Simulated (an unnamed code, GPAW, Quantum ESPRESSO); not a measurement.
# Bands by layer and vacuum level of monolayer ZrSeS, part 5 of 9

Aim: the bands that angle-resolved photoemission would see on monolayer ZrSeS, and the vacuum level.

unnamed code, Quantum ESPRESSO 7.5 and GPAW 26.7.0; DFT, LDA, plane-wave PAW, default files, scalar-relativistic (the session's first sound run).

So far, gap on the k-mesh (eV): step 2 (the crystal that the slab is cut from) 0.587.

### Step 6. Quantum ESPRESSO: self-consistent run

This step: DFT, LDA, plane waves, ultrasoft GBRV pseudopotentials, scalar-relativistic (Quantum ESPRESSO 7.5).

The main run's cell is run in Quantum ESPRESSO, with other potentials, to see which digits hang on the program.

scf.in

```
&control
  calculation = 'scf'
  prefix = 'pes'
  outdir = './tmp'
  pseudo_dir = './pp'
  tprnfor = .true.
  tefield = .true.
  dipfield = .true.
/
&system
  ibrav = 0
  nat = 3
  ntyp = 3
  ecutwfc = 40.0
  ecutrho = 200.0
  occupations = 'smearing'
  nbnd = 20
  smearing = 'fd'
  degauss = 0.00147
  edir = 3
  emaxpos = 0.98
  eopreg = 0.04
  eamp = 0.0
/
&electrons
  conv_thr = 1.8e-08
  mixing_beta = 0.3
  electron_maxstep = 120
  mixing_mode = 'local-TF'
/
ATOMIC_SPECIES
S 32.0600 s_lda_v1.4.uspp.F.UPF
Zr 91.2240 zr_lda_v1.uspp.F.UPF
Se 78.9710 se_lda_v1.uspp.F.UPF
CELL_PARAMETERS angstrom
 3.750023834 0.000000000 0.000000000
 -1.875011917 3.247615905 0.000000000
 0.000000000 0.000000000 17.997287894
ATOMIC_POSITIONS crystal
S 0.333333333 0.666666667 0.580424045
Zr 0.000000000 -0.000000000 0.506680378
Se 0.666666667 0.333333333 0.419396122
K_POINTS automatic
12 12 1 0 0 0
```

Launch:

```bash
OMP_NUM_THREADS=1 mpirun -n 4 pw.x -nk 4 -in scf.in > scf.out
```

Log:

```text
Program PWSCF v.7.5 starts

     This program is part of the open-source Quantum ESPRESSO suite
     for quantum simulation of materials; please cite
         "P. Giannozzi et al., J. Phys.:Condens. Matter 21 395502 (2009);
         "P. Giannozzi et al., J. Phys.:Condens. Matter 29 465901 (2017);
         "P. Giannozzi et al., J. Chem. Phys. 152 154105 (2020);
          URL
     in publications or presentations arising from this work. More details at

     Parallel version (MPI & OpenMP), running on       4 processor cores
     Number of MPI processes:                 4
     Threads/MPI process:                     1

     MPI processes distributed on     1 nodes
     739973 MiB available memory on the printing compute node when the environment starts

     Current dimensions of program PWSCF are:
     Max number of different atomic species (ntypx) = 10
     Max number of k-points (npk) =  40000
     Max angular momentum in pseudopotentials (lmaxx) =  4
     Presently no symmetry can be used with electric field

     K-points division:     npool     =       4
     Subspace diagonalization in iterative solution of the eigenvalue problem:
     a serial algorithm will be used

     G-vector sticks info
     --------------------
     sticks:   dense  smooth     PW     G-vecs:    dense   smooth      PW
     Sum         685     559    187                70581    50675    9361

     Using Slab Decomposition

     bravais-lattice index     =            0
     lattice parameter (alat)  =       7.0865  a.u.
     unit-cell volume          =    1479.1164 (a.u.)^3
     number of atoms/cell      =            3
     number of atomic types    =            3
     number of electrons       =        24.00
     number of Kohn-Sham states=           20
     kinetic-energy cutoff     =      40.0000  Ry
     charge density cutoff     =     200.0000  Ry
     scf convergence threshold =      1.8E-08
     mixing beta               =       0.3000
     number of iterations used =            8  local-TF  mixing
     Exchange-correlation= SLA  PZ   NOGX NOGC
                           (   1   1   0   0   0   0   0)

     celldm(1)=   7.086518  celldm(2)=   0.000000  celldm(3)=   0.000000
     celldm(4)=   0.000000  celldm(5)=   0.000000  celldm(6)=   0.000000

     crystal axes: (cart. coord. in units of alat)
               a(1) = (   1.000000   0.000000   0.000000 )
               a(2) = (  -0.500000   0.866025   0.000000 )
               a(3) = (   0.000000   0.000000   4.799246 )

     reciprocal axes: (cart. coord. in units 2 pi/alat)
               b(1) = (  1.000000  0.577350 -0.000000 )
               b(2) = (  0.000000  1.154701  0.000000 )
               b(3) = (  0.000000 -0.000000  0.208366 )

     PseudoPot. # 1 for S  read from file:
     ./pp/s_lda_v1.4.uspp.F.UPF
     Pseudo is Ultrasoft + core correction, Zval =  6.0
     Generated by new atomic code, or converted to UPF format
     Using radial grid of  907 points,  6 beta functions with:
                l(1) =   0
                l(2) =   0
                l(3) =   1
                l(4) =   1
                l(5) =   2
                l(6) =   2
     Q(r) pseudized with  8 coefficients,  rinner =    1.300   1.300   1.300
                                                       1.300   1.300

     PseudoPot. # 2 for Zr read from file:
     ./pp/zr_lda_v1.uspp.F.UPF
     Pseudo is Ultrasoft + core correction, Zval = 12.0
     Generated by new atomic code, or converted to UPF format
     Using radial grid of  887 points,  6 beta functions with:
                l(1) =   0
                l(2) =   0
                l(3) =   1
                l(4) =   1
                l(5) =   2
                l(6) =   2
     Q(r) pseudized with  6 coefficients,  rinner =    1.200   1.200   1.200
                                                       1.200   1.200

     PseudoPot. # 3 for Se read from file:
     ./pp/se_lda_v1.uspp.F.UPF
     Pseudo is Ultrasoft + core correction, Zval =  6.0
     Generated by new atomic code, or converted to UPF format
     Using radial grid of  877 points,  6 beta functions with:
                l(1) =   0
                l(2) =   0
                l(3) =   1
                l(4) =   1
                l(5) =   2
                l(6) =   2
     Q(r) pseudized with  8 coefficients,  rinner =    1.300   1.300   1.300
                                                       1.300   1.300

     atomic species   valence    mass     pseudopotential
     S                 6.00    32.06000     S ( 1.00)
     Zr               12.00    91.22400     Zr( 1.00)
     Se                6.00    78.97100     Se( 1.00)

     No symmetry found

   Cartesian axes

     site n.     atom                  positions (alat units)
         1        S      tau(   1) = (  -0.0000000   0.5773503   2.7855979  )
         2        Zr     tau(   2) = (   0.0000000   0.0000000   2.4316839  )
         3        Se     tau(   3) = (   0.5000000   0.2886751   2.0127853  )

     number of k points=    74  Fermi-Dirac smearing, width (Ry)=  0.0015
                       cart. coord. in units 2pi/alat
        k(    1) = (   0.0000000   0.0000000   0.0000000), wk =   0.0138889
        k(    2) = (   0.0000000   0.0962250   0.0000000), wk =   0.0277778
        k(    3) = (   0.0000000   0.1924501   0.0000000), wk =   0.0277778
        k(    4) = (   0.0000000   0.2886751   0.0000000), wk =   0.0277778
        k(    5) = (   0.0000000   0.3849002   0.0000000), wk =   0.0277778
        k(    6) = (   0.0000000   0.4811252   0.0000000), wk =   0.0277778
        k(    7) = (   0.0000000  -0.5773503   0.0000000), wk =   0.0138889
        k(    8) = (   0.0833333   0.0481125   0.0000000), wk =   0.0277778
        k(    9) = (   0.0833333   0.1443376   0.0000000), wk =   0.0277778
        k(   10) = (   0.0833333   0.2405626   0.0000000), wk =   0.0277778
        k(   11) = (   0.0833333   0.3367877   0.0000000), wk =   0.0277778
        k(   12) = (   0.0833333   0.4330127   0.0000000), wk =   0.0277778
        k(   13) = (   0.0833333   0.5292377   0.0000000), wk =   0.0277778
        k(   14) = (   0.0833333  -0.5292377   0.0000000), wk =   0.0277778
        k(   15) = (   0.0833333  -0.4330127   0.0000000), wk =   0.0277778
        k(   16) = (   0.0833333  -0.3367877   0.0000000), wk =   0.0277778
[...]
k(   67) = (   0.4166667   0.1443376   0.0000000), wk =   0.0277778
        k(   68) = (  -0.5000000  -0.2886751   0.0000000), wk =   0.0138889
        k(   69) = (  -0.5000000  -0.1924501   0.0000000), wk =   0.0277778
[...]
-50.8165 -28.9953 -28.9115 -28.8620 -13.8877 -13.5293  -5.7935  -5.0224
    -4.5092  -4.4012  -2.8784  -2.7159  -0.8216   0.8213   1.1333   2.8790
     3.2385   4.3739   5.3440   5.5344

          k = 0.0000 0.4811 0.0000 (  6332 PWs)   bands (ev):

   -50.8138 -29.0354 -28.9023 -28.8707 -13.7997 -13.4057  -6.1943  -4.9560
    -4.5168  -4.2209  -3.0530  -2.8829  -0.9122   0.9305   1.1860   3.4111
     3.5611   4.1585   4.9098   6.0926

          k = 0.0000-0.5774 0.0000 (  6348 PWs)   bands (ev):

   -50.8128 -29.0499 -28.8989 -28.8739 -13.7899 -13.3330  -6.3660  -4.8451
    -4.5283  -4.2352  -3.1335  -2.8688  -0.9478   0.9653   1.1840   3.4823
     3.7515   4.2841   4.6943   6.1248

          k = 0.0833 0.0481 0.0000 (  6287 PWs)   bands (ev):

   -50.8268 -28.9468 -28.8411 -28.8290 -14.5797 -13.5088  -5.7117  -4.9489
    -4.7721  -2.6687  -2.3207  -2.0517  -0.4892  -0.3040   0.5640   2.7315
     3.1901   3.3217   4.0188   4.3771

          k = 0.0833 0.1443 0.0000 (  6317 PWs)   bands (ev):

[...]
2.9393   3.7580   4.3000   4.6764

          k = 0.0833 0.2406 0.0000 (  6299 PWs)   bands (ev):

[...]
2.7679   4.2961   4.7466   5.1743

          k = 0.0833 0.3368 0.0000 (  6309 PWs)   bands (ev):

[...]
2.9593   4.7563   5.1729   5.6753

          k = 0.0833 0.4330 0.0000 (  6316 PWs)   bands (ev):

[...]
3.4440   4.6066   5.3839   5.7662

          k = 0.0833 0.5292 0.0000 (  6332 PWs)   bands (ev):

[...]
3.7969   4.5364   4.9364   6.3517

          k = 0.0833-0.5292 0.0000 (  6332 PWs)   bands (ev):

[...]
3.7969   4.5364   4.9364   6.3514

          k = 0.0833-0.4330 0.0000 (  6316 PWs)   bands (ev):

[...]
3.4440   4.6066   5.3839   5.7660

          k = 0.0833-0.3368 0.0000 (  6309 PWs)   bands (ev):

[...]
2.9593   4.7563   5.1730   5.6754

          k = 0.0833-0.2406 0.0000 (  6299 PWs)   bands (ev):

[...]
k = 0.0833-0.1443 0.0000 (  6317 PWs)   bands (ev):

[...]
k = 0.0833-0.0481 0.0000 (  6287 PWs)   bands (ev):

[...]
k = 0.1667 0.0962 0.0000 (  6299 PWs)   bands (ev):

[...]
k = 0.1667 0.1925 0.0000 (  6299 PWs)   bands (ev):

[...]
k = 0.1667 0.2887 0.0000 (  6301 PWs)   bands (ev):

[...]
k = 0.1667 0.3849 0.0000 (  6310 PWs)   bands (ev):

[...]
k = 0.1667-0.4811 0.0000 (  6330 PWs)   bands (ev):

[...]
k = 0.1667-0.3849 0.0000 (  6310 PWs)   bands (ev):

[...]
k = 0.1667-0.2887 0.0000 (  6301 PWs)   bands (ev):

[...]
k = 0.1667-0.1925 0.0000 (  6299 PWs)   bands (ev):

[...]
k = 0.1667-0.0962 0.0000 (  6299 PWs)   bands (ev):

[...]
k = 0.1667-0.0000 0.0000 (  6317 PWs)   bands (ev):

[...]
k = 0.2500-0.4330 0.0000 (  6333 PWs)   bands (ev):

[...]
k = 0.2500-0.3368 0.0000 (  6310 PWs)   bands (ev):

[...]
k = 0.2500-0.2406 0.0000 (  6309 PWs)   bands (ev):

[...]
k = 0.2500-0.1443 0.0000 (  6322 PWs)   bands (ev):

[...]
k = 0.2500-0.0481 0.0000 (  6299 PWs)   bands (ev):

[...]
k = 0.3333-0.3849 0.0000 (  6330 PWs)   bands (ev):

[...]
k = 0.3333-0.2887 0.0000 (  6316 PWs)   bands (ev):

[...]
k = 0.3333-0.1925 0.0000 (  6322 PWs)   bands (ev):

[...]
k = 0.3333-0.0962 0.0000 (  6309 PWs)   bands (ev):

[...]
k = 0.4167 0.2406 0.0000 (  6332 PWs)   bands (ev):

[...]
k = 0.4167 0.3368 0.0000 (  6332 PWs)   bands (ev):

[...]
k = 0.4167 0.4330 0.0000 (  6339 PWs)   bands (ev):

[...]
k = 0.4167 0.5292 0.0000 (  6368 PWs)   bands (ev):

[...]
k = 0.4167 0.6255 0.0000 (  6368 PWs)   bands (ev):

[...]
k = 0.4167 0.7217 0.0000 (  6339 PWs)   bands (ev):

[...]
k = 0.4167-0.3368 0.0000 (  6332 PWs)   bands (ev):

[...]
k = 0.4167-0.2406 0.0000 (  6332 PWs)   bands (ev):

[...]
k = 0.4167-0.1443 0.0000 (  6316 PWs)   bands (ev):

[...]
k = 0.4167-0.0481 0.0000 (  6310 PWs)   bands (ev):

[...]
k = 0.4167 0.0481 0.0000 (  6310 PWs)   bands (ev):

[...]
k = 0.4167 0.1443 0.0000 (  6316 PWs)   bands (ev):

[...]
3.4440   4.6066   5.3839   5.7660

          k =-0.5000-0.2887 0.0000 (  6348 PWs)   bands (ev):

[...]
3.7515   4.2841   4.6943   6.1248

          k =-0.5000-0.1925 0.0000 (  6332 PWs)   bands (ev):

[...]
3.7969   4.5364   4.9364   6.3514

          k =-0.5000-0.0962 0.0000 (  6330 PWs)   bands (ev):

[...]
3.6924   5.1076   5.6355   6.1398

          k =-0.5000 0.0000 0.0000 (  6333 PWs)   bands (ev):

   -50.8128 -29.0063 -28.9196 -28.8983 -13.5906 -13.5476  -5.6822  -5.2730
    -4.6304  -4.0414  -3.8867  -3.0414  -0.0213   0.6252   1.0737   2.5185
     3.6242   5.5736   5.8517   6.3201

          k =-0.5000 0.0962 0.0000 (  6330 PWs)   bands (ev):

   -50.8128 -29.0205 -28.9057 -28.8976 -13.6826 -13.4518  -5.9313  -5.1758
    -4.4942  -4.0840  -3.6937  -3.0683  -0.2777   0.7800   1.0870   2.6986
     3.6924   5.1076   5.6355   6.1398

          k =-0.5000 0.1925 0.0000 (  6332 PWs)   bands (ev):

   -50.8128 -29.0414 -28.8990 -28.8827 -13.7613 -13.3654  -6.2455  -4.9894
    -4.4555  -4.1833  -3.2036  -3.0928  -0.7085   0.9293   1.1425   3.1357
     3.7969   4.5364   4.9364   6.3518

          k =-0.5000-0.8660 0.0000 (  6348 PWs)   bands (ev):

   -50.8128 -29.0499 -28.8989 -28.8739 -13.7899 -13.3330  -6.3660  -4.8451
    -4.5283  -4.2352  -3.1335  -2.8688  -0.9478   0.9653   1.1840   3.4823
     3.7515   4.2841   4.6943   6.1248

     the Fermi energy is    -1.4004 ev

!    total energy              =    -166.88336136 Ry
     estimated scf accuracy    <          3.6E-09 Ry
     smearing contrib. (-TS)   =      -0.00000000 Ry
     internal energy E=F+TS    =    -166.88336136 Ry

     The total energy is F=E-TS. E is the sum of the following terms:
     one-electron contribution =    -591.77089067 Ry
     hartree contribution      =     296.32075594 Ry
     xc contribution           =     -55.40325382 Ry
     ewald contribution        =     183.97002557 Ry
     electric field correction =       0.00000161 Ry

     convergence has been achieved in  16 iterations

     negative rho (up, down):  6.300E-02 0.000E+00

     Forces acting on atoms (cartesian axes, Ry/au):

     atom    1 type  1   force =    -0.00000000    0.00000002    0.00279435
     atom    2 type  2   force =     0.00000001   -0.00000013    0.00184903
     atom    3 type  3   force =    -0.00000001    0.00000012   -0.00464337

     Total force =     0.005726     Total SCF correction =     0.000086

     XML data file, charge density, pseudopotentials, collected wavefunctions

     Called by init_run:

     Called by electrons:

     Called by c_bands:

     Called by *egterg:

     Called by h_psi:

     General routines

     Parallel routines

=------------------------------------------------------------------------------=
   JOB DONE.
=------------------------------------------------------------------------------=
[key lines of the parts left out:]
Dipole field          0.0001 Ry au,
```

This step gave:

- free energy: -2270.5638 eV
- Fermi energy: -1.400 eV
- gap on the k-mesh: 0.8534 eV

### Step 7. Quantum ESPRESSO: planar potential

pp.x writes the bare plus Hartree potential and average.x takes its planar mean, whose flat part in the vacuum is the vacuum level.

pp.in

```
&inputpp
  prefix = 'pes'
  outdir = './tmp'
  filplot = 'v.dat'
  plot_num = 11
/
```

average.in

```
1
v.dat
1.0
400
3
3.779
```

Launch:

```bash
OMP_NUM_THREADS=1 pp.x -in pp.in > pp.out
OMP_NUM_THREADS=1 average.x < average.in > average.out
```

Log:

```text
[banner, memory and clock lines left out]
Program POST-PROC v.7.5 starts

          URL

     ./tmp/pes.save/

     IMPORTANT: XC functional enforced from input :
     Exchange-correlation= PZ
                           (   1   1   0   0   0   0   0)
     Any further DFT definition will be discarded
     Please, verify this is what you really want

     G-vector sticks info

     negative rho (up, down):  6.300E-02 0.000E+00

     Adding external electric field

     Computed dipole along edir(3) :
        Dipole                0.0137 Ry au,          0.0349 Debye
        Dipole field          0.0001 Ry au,

        Potential amp.       -0.0076 Ry
        Total length         32.6495 bohr

     Calling punch_plot, plot_num =  11

     Adding external electric field

     Computed dipole along edir(3) :
        Dipole                0.0137 Ry au,          0.0349 Debye
        Dipole field          0.0001 Ry au,

        Potential amp.       -0.0076 Ry
        Total length         32.6495 bohr

     Writing data to file  v.dat
     Message from routine chdens:
     namelist plot not found or invalid, exiting
```

This step gave:

```yaml
ionisation_potential_upper_face: 6.077 eV
upper_vacuum_level_less_the_lowest_empty_level_kohn_sham_affinity: 5.223 eV
ionisation_potential_lower_face: 6.185 eV
```

From the valence-band maximum. The planar mean, electrostatic potential by z:

z (Å), planar mean, electrostatic potential (eV) and a bar from the least value:
```
      0.0        6.1 ##############################
      0.5        6.2 ##############################
      1.0        6.2 ##############################
      1.5        6.2 ##############################
      2.0        6.2 ##############################
      2.5        6.2 ##############################
      3.0        6.2 ##############################
      3.5        6.2 ##############################
      4.0        6.2 ##############################
      4.5        6.2 ##############################
      5.0        6.2 ##############################
      5.5        6.1 ##############################
      6.0        5.8 ##############################
      6.5        4.4 ############################
      7.0       -1.9 ####################
      7.5      -11.1 #########
      8.0       -7.1 ##############
      8.5       -7.1 ##############
      9.0      -18.2 
      9.5      -13.3 ######
     10.0       -7.6 #############
     10.5       -8.9 ###########
     11.0       -0.5 ######################
     11.5        4.7 ############################
     12.0        5.8 ##############################
     12.5        6.0 ##############################
     13.0        6.1 ##############################
     13.5        6.1 ##############################
     14.0        6.1 ##############################
     14.5        6.1 ##############################
     15.0        6.1 ##############################
     15.5        6.1 ##############################
     16.0        6.1 ##############################
     16.5        6.1 ##############################
     17.0        6.1 ##############################
     17.5        6.1 ##############################
```

(Continued in part 6 of 9.)

[Logs are printed without paths, hosts, clocks, repeated set-up lines and the standing remarks that a program may print on its own settings, such as how far it seeks lower states.]

[Hosts, paths, dates, database ids (printed as entryN), source tags and the programs' standing remarks are cut or masked in the printed files.]

[Maps of the electrostatic potential energy from the unnamed code leave out the sawtooth potential of an applied field or a dipole correction, so their vacuum need not be flat; work functions include it.]
